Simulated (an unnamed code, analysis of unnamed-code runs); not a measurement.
# A hop of H in LiTaF6 (R-3), charge +1, part 2 of 5

How high is the barrier when H changes place in LiTaF6 (R-3)? The case: H turning about F, charge +1, in a cell of 64 host atoms with 1 H put in.

unnamed code; plane-wave PAW DFT, PBEsol; nudged elastic band between two relaxed defect structures at fixed charge in a uniform background.

So far. Step 2 (Relaxation of the start point, charge +1): Among the atoms that came to bonding distance: F29–H65 1.18 Å (from 3.00).

## 3. Relaxation of the end point, charge +1

Level of this step: plane-wave PAW DFT, PBEsol; relaxation of all atoms of a defect supercell at fixed charge in a uniform background (unnamed code).

The end point is relaxed in the same cell and settings, so that the two energies compare. Atoms more than 3.2 Å from the middle of the hop start where the first relaxation left them, the nearer ones on or close to their ideal places, with small random displacements.

The input, qp1.end/input.yaml:

```yaml
crystal:
  lattice:
    - [5.56337654, 3.21201698, 9.09339948]
    - [-5.56337654, 3.21201698, 9.09339948]
    - [0.0, -6.42403385, 9.09339952]
  atoms:
    - { symbol: Li, position: [0.24919901, 0.25248837, 0.24504333] }
    - { symbol: Ta, position: [-0.00361413, 0.0083575, 0.00197446] }
[... 10 atom lines left out ...]
    - { symbol: F, position: [0.38199118, 0.37582076, 0.62111146] }
[... 5 atom lines left out ...]
    - { symbol: F, position: [0.37582076, 0.62111146, 0.38199118] }
[... 5 atom lines left out ...]
    - { symbol: Li, position: [0.25, 0.75, 0.75] }
[... 1 atom line left out ...]
    - { symbol: F, position: [0.37582076, 0.62111146, 0.88199118] }
[... 1 atom line left out ...]
    - { symbol: F, position: [0.4155328, 0.84565077, 0.58996628] }
[... 1 atom line left out ...]
    - { symbol: F, position: [0.37888854, 0.61800882, 0.62417924] }
[... 4 atom lines left out ...]
    - { symbol: F, position: [0.62111146, 0.38199118, 0.37582076] }
[... 7 atom lines left out ...]
    - { symbol: F, position: [0.61251848, 0.39389031, 0.86667898] }
[... 1 atom line left out ...]
    - { symbol: F, position: [0.62417924, 0.37888854, 0.61800882] }
[... 9 atom lines left out ...]
    - { symbol: F, position: [0.61800882, 0.62417924, 0.37888854] }
[... 1 atom line left out ...]
    - { symbol: Ta, position: [0.5, 0.5, 0.5] }
[... 6 atom lines left out ...]
    - { symbol: H, position: [0.48525, 0.499856, 0.636876] }
total_charge: 1
basis:
  ecutwfc: 420
  xc_grid: 2
hamiltonian:
  xc: pbesol
kpoints:
  mp_grid: { grid: [1, 1, 1], shift: [0.25, 0.25, 0.25] }
scf:
  occupations: { method: fixed }
  max_iter: 120
output:
  forces: true
relax:
  f_tol: 0.02
  max_steps: 70
  random_displacement: { amplitude: 0.01, seed: 9194 }
```

The run is started by

```bash
$ dft run input.yaml --threads 4 --pin off --max-ram 7536MiB --backend cpu --events-out ev --progress --plain --runs-dir out
```

Numbers of over 12 decimals in the logs are rounded to 6 here.

What it wrote:

```text
[...]
Crystal: 65 atoms, lattice volume = 974.976 Å³
Basis set: ecut = 420 eV, 19063 PW (Γ), exchange–correlation on 150×150×150 points (8 copies of the dense FFT grid, shifted against one another)
Bands: 297, of which v1, the nominal top of the filled ones, is band 232 counted from 1 (231 counted from 0)
Symmetry: 1 space group operations
k-points: 1
[...]
SCF iter   1: F=—  HF=-118583.797636 eV  |F-HF|=—  |Δ(HF+E_count)|=         —  Δρ=1.07e-2  dr2=1.41e0  ethr=1.77e-3  ⟨swp⟩=5.0  Hψ=869  notcnv=0  defer=61
[...]
SCF iter   9: F=-118583.256356 eV  HF=-118583.256355 eV  |F-HF|=1.15e-6  |Δ(HF+E_count)|=   2.04e-8  Δρ=1.07e-5  dr2=9.95e-7  ethr=2.16e-9  ⟨swp⟩=4.0  Hψ=787  notcnv=0
SCF 1 converged in 9 iterations: F = -118583.256356 eV  dr2 = 9.95e-7
[...]
F+E_penalty+E_count = -118589.34818323 eV   max|allowed force component| = 1.027e-2 eV/Å
  atoms:
    - { symbol: Li, position: [0.247451, 0.250153, 0.247584] }
    - { symbol: Ta, position: [-0.004643, 0.007737, -0.005156] }
    [... 10 atoms left out ...]
    - { symbol: F, position: [0.400357, 0.363302, 0.618718] }
    [... 5 atoms left out ...]
    - { symbol: F, position: [0.360805, 0.635922, 0.432075] }
    [... 5 atoms left out ...]
    - { symbol: Li, position: [0.231492, 0.772513, 0.751711] }
    [... 1 atom left out ...]
    - { symbol: F, position: [0.342351, 0.658606, 0.901799] }
    [... 1 atom left out ...]
    - { symbol: F, position: [0.386653, 0.874227, 0.612501] }
    [... 1 atom left out ...]
    - { symbol: F, position: [0.437196, 0.557834, 0.666530] }
    [... 14 atoms left out ...]
    - { symbol: F, position: [0.662119, 0.346373, 0.588982] }
    [... 9 atoms left out ...]
    - { symbol: F, position: [0.626388, 0.615973, 0.385867] }
    [... 1 atom left out ...]
    - { symbol: Ta, position: [0.520103, 0.483524, 0.492268] }
    [... 6 atoms left out ...]
    - { symbol: H, position: [0.499496, 0.499037, 0.748196] }
[key lines of the parts left out:]
SCF converged after 7 iterations
Free energy (F): -118589.348183 eV
Fermi energy:    -0.749748 eV
```

Run time: 2.6 min. Hardware: 4 threads of Arm Neoverse V1, shared host; peak memory 1.6 GiB; 10 min of CPU time.

Relaxation path:

```tsv
step	energy less that of the first step (eV)	largest force component (eV/Å)
1	0.0000	13.2323
2	-3.5118	4.8425
3	-4.9845	0.7088
4	-5.1488	0.3448
5	-5.3101	0.7619
6	-5.4500	0.4612
7	-5.6004	0.7402
8	-5.7251	0.9745
9	-5.8075	0.9826
10	-6.0367	0.3423
11	-6.0613	0.5733
12	-6.0876	0.0986
13	-6.0911	0.0418
14	-6.0918	0.0103
```

The atoms that moved most (Å, from the sites as typed, ahead of the random displacement):

```tsv
atom	dx	dy	dz	length
H65	0.084	-0.672	1.134	1.320
F31	0.660	-0.278	0.367	0.804
F44	-0.537	0.216	-0.372	0.688
F19	-0.166	-0.322	0.453	0.580
F38	0.169	0.284	-0.425	0.538
F46	0.392	0.204	-0.215	0.492
F27	-0.394	-0.114	0.216	0.464
F29	-0.319	-0.145	0.201	0.404
```

Neighbours of H65 at the end:

```tsv
atom	distance (Å)
F31	1.148
F44	1.155
F46	2.456
F27	2.465
Ta58	2.828
Ta50	2.831
Li41	2.992
Li25	3.014
```

Among the atoms that came to bonding distance: F44–H65 1.15 Å (from 2.98).

Read from the output:

- free energy: -118589.3482 eV
- r.m.s. move of the farther half of the atoms: 0.1605 Å
- largest move from the ideal geometry of this structure, a common shift of the far atoms taken out: 1.353 Å

The relaxation gained 6.092 eV and ended with a largest force component of 0.010 eV/Å. The end lies 0.098 eV below the start.

(Continued in part 3 of 5.)

[Logs are printed without paths, hosts, clocks, repeated set-up lines and the standing remarks that a program may print on its own settings, such as how far it seeks lower states.]

[Hosts, paths, dates, database ids (printed as entryN), source tags and the programs' standing remarks are cut or masked in the printed files.]
